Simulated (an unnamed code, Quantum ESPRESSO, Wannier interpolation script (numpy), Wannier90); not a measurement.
# GaIr: spin Hall conductivity from Wannier functions, part 2 of 2

How well does GaIr turn a charge current into a spin current?

unnamed code; PBE, plane waves, spinors with spin–orbit coupling; Wannier interpolation.

So far. Step 4 (Interpolation on dense meshes): On the meshes from coarse to fine the spin Hall component z:xy at 100 K reads 702, 654 and 652 (hbar/e) S/cm. The last step changes it by under 1 %, so at the Fermi energy the sum has settled for this model. Step 5 (A variant): Every frozen state needs a function of its own, and at some k-point this window holds more states than there are functions. The top of the frozen window has to come down.

### Step 6. A variant

Level of this step: PBE plane-wave DFT on spinors with spin-orbit coupling, norm-conserving fully relativistic potentials; Wannier functions (unnamed code).

This run tests a mistake that is easy to make.

The input, input.yaml:

```yaml
crystal:
  lattice:
    - [3.004, 0.0, 0.0]
    - [0.0, 3.004, 0.0]
    - [0.0, 0.0, 3.004]
  atoms:
    - { symbol: Ga, position: [0.0, 0.0, 0.0] }
    - { symbol: Ir, position: [0.5, 0.5, 0.5] }
kpoints:
  mp_grid: { grid: [7, 7, 7] }
scf:
  occupations: { method: fermi_dirac, width: 0.05 }
  n_extra_bands: 16
  max_iter: 120
hamiltonian:
  xc: pbe
  pseudopotentials: { kind: nc_fr }
magnetization:
  noncollinear: true
  spin_orbit: true
basis:
  ecutwfc: 870.0
checkpoint:
  read: ck
  post_process_only: true
output:
  wannier:
    kmesh: [5, 5, 5]
    projections:
      - { species: Ga, l: s, shell: 4 }
      - { species: Ga, l: p, shell: 4 }
      - { species: Ir, l: s, shell: 6 }
      - { species: Ir, l: p, shell: 6 }
      - { species: Ir, l: d, shell: 5 }
    seedname: w
    disentanglement:
      window: [8.82, 65.74]
      frozen_window: [8.82, 64.74]
      conv_tol: 1.0e-07
      mix: 1.0
    minimise: true
    conv_tol: 1.0e-05
    max_iter: 1500
    write_tb: true
```

On the command line:

```console
$ dft run input.yaml --threads 2 --pin off --max-ram 6144MiB --backend cpu --events-out ev --progress --plain --runs-dir out
```

Numbers of over 12 decimals in the logs are rounded to 6 here.

Output:

```text
Warning: basis.ecutwfc = 870 eV is below the records' recommended 1088.45545 eV, and the density's cutoff is lower with it unless basis.ecutrho_ratio is high enough to keep the records' density cutoff: compare with a run at a higher cutoff
Ir: the file doesn't list 6p, so it is added from the neutral free atom
scf.n_extra_bands = 16 over 30 filled bands (N_el = 30.0): the run solves 46 bands
Engine: dft, aarch64-unknown-linux-gnu
Pseudopotentials: kind: nc_fr
Pseudopotential: Ga, nc_fr, valence charge 13, recommended cutoff 1088.45545 eV (normal), Ga.nc_fr.paw (PseudoDojo's, or run here from an input of PseudoDojo's: the run reads no file of this project's for it)
Pseudopotential: Ir, nc_fr, valence charge 17, recommended cutoff 925.187132 eV (normal), Ir.nc_fr.paw (PseudoDojo's, or run here from an input of PseudoDojo's: the run reads no file of this project's for it)
Functional definition: PBE
  parameter kappa = 0.804
  parameter beta = 0.066725
  exchange = pbe_x(kappa = kappa, mu = beta*pi^2/3)
  correlation = pbe_c(beta = beta)
non-collinear run that drives no moment, with spin-orbit: no starting moment large enough to seed its density (crystal.atoms[].spin), no starting occupations that ask for one, no magnetisation constraint and no magnetic field, so the semilocal B_xc is pinned to zero
Crystal: 2 atoms, lattice volume = 27.108 Å³
Basis set: ecut = 870 eV, 1575 PW (Γ)
Bands: 46, of which v1, the nominal top of the filled ones, is band 30 counted from 1 (29 counted from 0)
Symmetry: 48 space group operations + 48 with time reversal
Magnetic group: BNS 221.93 (UNI 1595), of the structure as read, at distance tolerance 3.0e-5 Å
k-points: 20 of 343
Projection manifold: j_resolved (fully-relativistic pseudo-atomic orbitals)
Non-local potential: Ga, projectors of the file, l = 0: 2, l = 1: 4, l = 2: 4
Non-local potential: Ir, projectors of the file, l = 0: 2, l = 1: 4, l = 2: 4, l = 3: 4
Initial density: read from a saved state, or passed on in memory by an earlier SCF of this step, an earlier step, the calling program or the single point that the run made first
Stability of the state it starts from, as read at its close in the noncollinear treatment: not read negative (Ritz values of 1 − χ₀K, real part plus size of imaginary part, from 1.0 to 1.2, by its mixing steps under the symmetry group of the SCF that read it)
Initial wavefunctions: pseudopotential atomic-orbital guess
Functional: x = pbe(κ = 0.804, μ = 0.219515), c = pbe(β = 0.066725)
NSCF: frozen V_eff on 20 k-points
SCF 1: post-processed at a frozen density
NSCF: frozen V_eff on 12 k-points
WARN: eigensolver did not converge (k=0): 2 band(s) unlocked after 20 sweeps at ethr=1.25e-12 eV (storage-precision floor; scheduled 1.00e-12 eV) (lowest unlocked band 42, counted from 0; max residual 1.10e-4 eV among the unlocked bands, 1.10e-4 eV over every band; other slots of this pass that fall short are told together in one closing line; warning suppressed until the next SCF loop or pass starts)
WARN: eigensolver did not converge in 2 slots of this pass, the one above among them; of largest residual over every band (k=11): 2 band(s) unlocked (lowest unlocked band 44, counted from 0; max residual 7.33e-3 eV among the unlocked bands, 7.33e-3 eV over every band); of lowest unlocked band (k=0): band 42
the Wannier pass solved 12 of the 125 points of its mesh, and has the states at the others by symmetry: states obtained by the crystal's operations at points that were solved too leave a residual of 5.39e-13 eV (read by the count's bands and the next), within 5.56e-6 eV
NSCF: frozen V_eff on 12 k-points
the Wannier pass solved 12 of the 125 points of its mesh, and has the states at the others by symmetry: states obtained by the crystal's operations at points that were solved too leave a residual of 8.11e-13 eV (read by the count's bands and the next), within 5.56e-6 eV
NSCF: frozen V_eff on 12 k-points
the Wannier pass solved 12 of the 125 points of its mesh, and has the states at the others by symmetry: states obtained by the crystal's operations at points that were solved too leave a residual of 2.00e-12 eV (read by the count's bands and the next), within 5.56e-6 eV
post-processed at a frozen density (a non-self-consistent diagonalisation pass)
Frozen density: held to its close (this run's Kohn–Sham map moves it by 1.003 times the closing residual that it is held to, a close tighter than 2.5e-8 e/Å³ being held as that figure; up to 4 times is held)
Magnetization: |M| = 0.0000 μB,  M = (+0.0000, +0.0000, +0.0000) μB
Absolute magnetization: 0.0000 μB (∫|m|)
  site 0: m = (+0.0000, +0.0000, +0.0000) μB, |m| = 0.0000 μB  (R = 1.07 Å)
  site 1: m = (+0.0000, +0.0000, +0.0000) μB, |m| = 0.0000 μB  (R = 1.07 Å)
Free energy (F): -5220.076509 eV
Harris-Foulkes:  -5220.076509 eV  (|F-HF|=6.55e-10)
Internal energy: -5220.071750 eV  (E = F + TS)
E sigma→0 (E₀):  -5220.074129 eV
Entropy (-TS):   -0.004758 eV (-2.379 meV/atom)
Fermi energy:    21.980547 eV
--- Per-component energies (eV) ---
  E_band       = -38.770008
  E_kinetic    = 2595.430129
  E_local      = -2637.908956  (includes V_loc(G=0)·N_el)
  E_nonlocal   = -887.519037
  E_hartree    = 843.720282
  E_xc         = -1169.726251
  E_vxc        = -796.211082  (∫ρ·V_xc dr)
  E_ewald      = -3964.067916
  E_smearing   = -0.004758  (= −TS)
  E_closure    = -0.000000  (closes the sum)
  Σ components = -5220.076509   (vs F -5220.076509, Δ=0.00e0)
--- Band table (eV; the first three rows and the last of 20) ---
  k-point 0: bands = [... 26 lower, 20.3110, 20.3110, 21.0622, 21.0622, 25.0314, 25.0314, 26.1539, 26.1539, ... 12 higher]
  k-point 1: bands = [... 26 lower, 20.0138, 20.0138, 20.7650, 20.7650, 24.0245, 24.0245, 26.4364, 26.4364, ... 12 higher]
  k-point 2: bands = [... 26 lower, 19.1695, 19.1695, 20.6583, 20.6583, 22.3273, 22.3273, 28.5804, 28.5804, ... 12 higher]
  k-point 19: bands = [... 26 lower, 21.2724, 21.2724, 21.3993, 21.3993, 23.1609, 23.1609, 25.4381, 25.4381, ... 12 higher]
WARN: one of the run's output files is refused, and neither it nor the files that depend on it are written in full: <dir> frozen window holds 56 > num_wann = 26 bands at ik = 0 (ik counts from 0, the k-points of the .win, .mmn and .eig files from 1)
Error: <dir> frozen window holds 56 > num_wann = 26 bands at ik = 0 (ik counts from 0, the k-points of the .win, .mmn and .eig files from 1)
```

The job ended after 33 s (2 threads of Arm Neoverse V2, shared host; peak memory 0.98 GiB).

The run ended with an error.

The program's message: “Error: <dir> frozen window holds 56 > num_wann = 26 bands at ik = 0 (ik counts from 0, the k-points of the .win, .mmn and .eig files from 1)”

The fault put into the input: frozen window far too high.

Every frozen state needs a function of its own; a window this high holds far more states than there are functions. It has to end a few eV above the Fermi energy.

### Step 7. Size in conductance quanta

The volume an atom is 13.55 Å³, and its cube root, d = 2.38 Å, serves as a length scale. One conductance quantum over that length gives (e²/h)/d = 3.874×10⁻⁵ S / 2.38×10⁻⁸ cm = 1628 S/cm. The computed 652 (ħ/e) × S/cm is 0.40 of that. For a sample with a resistivity of 50 μΩ cm (σ = 2×10⁴ S/cm, a value assumed for the example) the spin Hall angle, θ = (2e/ħ) σ_s/σ, would be 2 × 652/20000 = 6.5 %; authors who leave out the factor 2 quote half of that.

### Step 8. Summary of results

```json
{"spin Hall conductivity z:xy (spin:current,field) at 100 K": "652 (hbar/e) S/cm", "Wannier functions": "26, miss along the path 26 meV r.m.s. near the Fermi energy"}
```

What this shows: The spin Hall conductivity z:xy is 652 (hbar/e) S/cm, a sizeable value. Within ±1.0 eV this spin Hall component is largest in size, about 652, with the Fermi energy shifted by 0.00 eV; away from zero shift the mesh wasn't checked. Only the intrinsic part is computed; wherever there are carriers, scattering adds side-jump and skew parts of either sign.

[Logs and program files are shortened in this print: banners, set-up blocks, solver, clock and traceback lines can be left out without a mark of their own.]

[Logs are printed without paths, hosts, clocks, repeated set-up lines and the standing remarks that a program may print on its own settings, such as how far it seeks lower states.]

[Hosts, paths, dates, database ids (printed as entryN), source tags and the programs' standing remarks are cut or masked in the printed files.]

[Where a cell is said to come from a database of computed structures, the database is the Materials Project.]

[Lattice constants of own cells that a recipe calls measured were typed without a cited source.]

[This study's Quantum ESPRESSO runs used version 7.5.]
